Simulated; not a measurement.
# Bands by layer and vacuum level of bilayer GaS, part 3 of 3

How far below the vacuum do the levels of bilayer GaS lie, and where along the normal do they sit?

DFT, PBE, plane-wave PAW, default files, scalar-relativistic.

So far, gap on the k-mesh (eV): step 2 (the crystal that the slab is cut from) 1.58.

## 5. Density and potential on the grid

The density, the localisation function and the potential are written on the grid, to look at the bonding.

input.yaml

```yaml
crystal:
  lattice:
    - [3.5911839776, 0.0, 0.0]
    - [-1.7955919888, 3.1100565543, 0.0]
    - [0.0, 0.0, 27.4]
  atoms:
    - { symbol: S, position: [0.3333333333, 0.6666666667, 0.7251300574] }
    - { symbol: Ga, position: [0.6666666667, 0.3333333333, 0.6852340725] }
    - { symbol: Ga, position: [0.6666666667, 0.3333333333, 0.595892485] }
    - { symbol: S, position: [0.3333333333, 0.6666666667, 0.5561323158] }
    - { symbol: S, position: [0.6666666667, 0.3333333333, 0.4438676842] }
    - { symbol: Ga, position: [0.3333333333, 0.6666666667, 0.404107515] }
    - { symbol: Ga, position: [0.3333333333, 0.6666666667, 0.3147659275] }
    - { symbol: S, position: [0.6666666667, 0.3333333333, 0.2748699426] }
kpoints:
  mp_grid: { grid: [12, 12, 1] }
scf:
  occupations: { method: fermi_dirac, width: 0.02 }
  n_extra_bands: 8
hamiltonian:
  xc: pbe
  pseudopotentials: { kind: paw }
output:
  forces: true
  write_density: true
  write_potential: true
  elf: true
  volumetric_format: npy
```

The run is started by

```console
> dft run input.yaml --threads 4 --pin off --max-ram 8192MiB --backend cpu --events-out ev --progress --plain --runs-dir out
```

Elapsed: 3.4 s, on 4 threads of INTEL XEON PLATINUM 8581C at 2.10GHz (Emerald Rapids), shared host; peak memory 0.9 GiB.

Valence density in the ca plane at fractional y = 0.333, with atoms of Ga and S within 0.2 Å of it. It is the smooth field of the valence electrons, not physical close to the nuclei.

Ten steps, logarithmic in the rise over the least value, from '0' (0.0 e/Å³) to '9' (2.0 e/Å³), each cell a mean:
```
00000000000000001356777643323456777642223456
00000000000000002468888753222457888863222457
00000000000000012578768753212467857874212469
00000000000000012578878753222457878864222469
00000000000000002367887653223457888753223456
00000000000000001245666544333455666532234556
00000000000000000123445554444455544321235666
00000000000000000112345554444555443211235666
00000000000000000134555554334455555422234566
```
Columns run along c (16.0 Å, from fractional 0.00 to 0.59 of the cell), rows up along a (3.6 Å). Atoms in or near the plane, at fractional coordinates: S at (0.44, 0.67), S at (0.27, 0.67).

ELF in the ca plane at fractional y = 0.333, with atoms of Ga and S within 0.2 Å of it. It is the smooth field of the valence electrons, not physical close to the nuclei.

Values, 5 rows by 16 columns, each cell a mean:
```
0.00 0.00 0.00 0.00 0.01 0.24 0.75 0.79 0.65 0.16 0.18 0.69 0.79 0.47 0.13 0.32
0.00 0.00 0.00 0.00 0.03 0.40 0.89 0.37 0.66 0.12 0.17 0.63 0.43 0.70 0.04 0.17
0.00 0.00 0.00 0.00 0.01 0.25 0.77 0.78 0.66 0.15 0.18 0.70 0.78 0.49 0.12 0.31
0.00 0.00 0.00 0.00 0.00 0.03 0.19 0.38 0.30 0.35 0.33 0.32 0.36 0.09 0.48 0.67
0.00 0.00 0.00 0.00 0.00 0.02 0.15 0.34 0.28 0.36 0.34 0.30 0.32 0.08 0.49 0.68
```
Columns run along c (16.0 Å, from fractional 0.00 to 0.59 of the cell), rows up along a (3.6 Å). Atoms in or near the plane, at fractional coordinates: S at (0.44, 0.67), S at (0.27, 0.67).

Electrostatic potential energy in the ca plane at fractional y = 0.333, with atoms of Ga and S within 0.2 Å of it. With pseudopotentials it is smooth inside the atoms' cores, unlike the true potential.

Values in eV, 5 rows by 16 columns, each cell a mean:
```
  7   7   7   7   7   7   3 -18  -4   4   4  -6 -16   4   5  -3
  7   7   7   7   7   7  -2 -31 -14   5   4 -18 -30   1   5 -10
  7   7   7   7   7   7   3 -20  -5   4   4  -7 -18   4   5  -4
  7   7   7   7   7   7   6   3  -2   1   1  -1   3   6   4   0
  7   7   7   7   7   7   6   3  -2   1   1  -2   3   6   4   0
```
Columns run along c (16.0 Å, from fractional 0.00 to 0.59 of the cell; values clipped at the 3rd and 97th percentile), rows up along a (3.6 Å). Atoms in or near the plane, at fractional coordinates: S at (0.44, 0.67), S at (0.27, 0.67).

## 6. Other settings

This step: DFT, PBE, plane-wave PAW, default files, scalar-relativistic; changed: scf.occupations.method = "methfessel_paxton", scf.occupations.width = 0.1, magnetization = {"spin_polarized": true}.

Some settings are changed to see whether the read-outs move.

input.yaml

```yaml
crystal:
  lattice:
    - [3.5911839776, 0.0, 0.0]
    - [-1.7955919888, 3.1100565543, 0.0]
    - [0.0, 0.0, 27.4]
  atoms:
    - { symbol: S, position: [0.3333333333, 0.6666666667, 0.7251300574], spin: 0.2 }
    - { symbol: Ga, position: [0.6666666667, 0.3333333333, 0.6852340725], spin: 0.2 }
    - { symbol: Ga, position: [0.6666666667, 0.3333333333, 0.595892485], spin: 0.2 }
    - { symbol: S, position: [0.3333333333, 0.6666666667, 0.5561323158], spin: 0.2 }
    - { symbol: S, position: [0.6666666667, 0.3333333333, 0.4438676842], spin: 0.2 }
    - { symbol: Ga, position: [0.3333333333, 0.6666666667, 0.404107515], spin: 0.2 }
    - { symbol: Ga, position: [0.3333333333, 0.6666666667, 0.3147659275], spin: 0.2 }
    - { symbol: S, position: [0.6666666667, 0.3333333333, 0.2748699426], spin: 0.2 }
kpoints:
  mp_grid: { grid: [12, 12, 1] }
scf:
  occupations: { method: methfessel_paxton, width: 0.1 }
  n_extra_bands: 11
hamiltonian:
  xc: pbe
  pseudopotentials: { kind: paw }
output:
  forces: true
  write_potential: true
  volumetric_format: []
  dos:
    projected: true
    de: 0.05
    e_range: [-30, 12]
    method: { smearing: { sigma: 0.12, scheme: gaussian } }
magnetization:
  spin_polarized: true
```

It took 9.7 s on 4 threads; peak memory 1.1 GiB.

This step gave:

```
Fermi energy : 1.798 eV
```

Side by side:

```
                                                                quantity  this run  base run  difference
                                   ionisation potential, upper face (eV)    5.9448    5.9447      1.0e-4
upper vacuum level less the lowest empty level (Kohn–Sham affinity) (eV)    3.8744    3.8743      1.0e-4
                                                  gap on the k-mesh (eV)    2.0704    2.0704     -8.3e-6
```

The ionisation potential, upper vacuum level less the lowest empty level (Kohn–Sham affinity) and gap on the k-mesh move by 0.00 eV at most against the base run, and the converged energy is the same to the last digits.

## 7. Outcome

```yaml
ionisation_potential: 5.94 eV
electron_affinity_kohn_sham: 3.87 eV
```

What this shows: The valence top of bilayer GaS lies 5.94 eV below the vacuum and the lowest empty level 3.87 eV. The gap on the path is indirect, from a point between K and Γ to M. The scalar-relativistic gap is 0.49 eV wider than in the crystal as given, the usual direction, since the bands that disperse along the stacking narrow in few sheets; relaxation of the sheet may add to it. At 21.2 eV the valence spectrum has its highest listed peaks within 10.5 eV at 0.6 eV (S 3p), 2.2 eV (S 3p), 3.6 eV (S 3p) and 6.1 eV (S 3p). At 1486.7 eV the valence spectrum has its highest listed peaks within 13 eV at 2.2 eV (S 3p), 3.7 eV (mixed, S 3p leading), 6.2 eV (mixed, Ga 4s leading) and 12.2 eV (mixed, S 3s leading), and the deeper Ga 3d line at 14.4 eV is higher still (without the spin–orbit splitting that a measurement shows). The shell named is the one with most of the intensity, cross sections included, not always the one with most states there. In the main run, from 1486.7 eV towards hard X-rays the S 3s share grows by 26 points, as its cross section falls more slowly with photon energy than those of the shells it gains on. Semilocal functionals put filled localised shells such as Ga 3d too near the top of the filled states. The affinity uses the Kohn–Sham gap, which is too small, so the true affinity is lower and the true ionisation potential usually higher.

[Logs are printed without paths, hosts, clocks, repeated set-up lines and the standing remarks that a program may print on its own settings, such as how far it seeks lower states.]

[Hosts, paths, dates, database ids (printed as entryN), source tags and the programs' standing remarks are cut or masked in the printed files.]

[Maps of the electrostatic potential energy from the program leave out the sawtooth potential of an applied field or a dipole correction, so their vacuum need not be flat; work functions include it.]
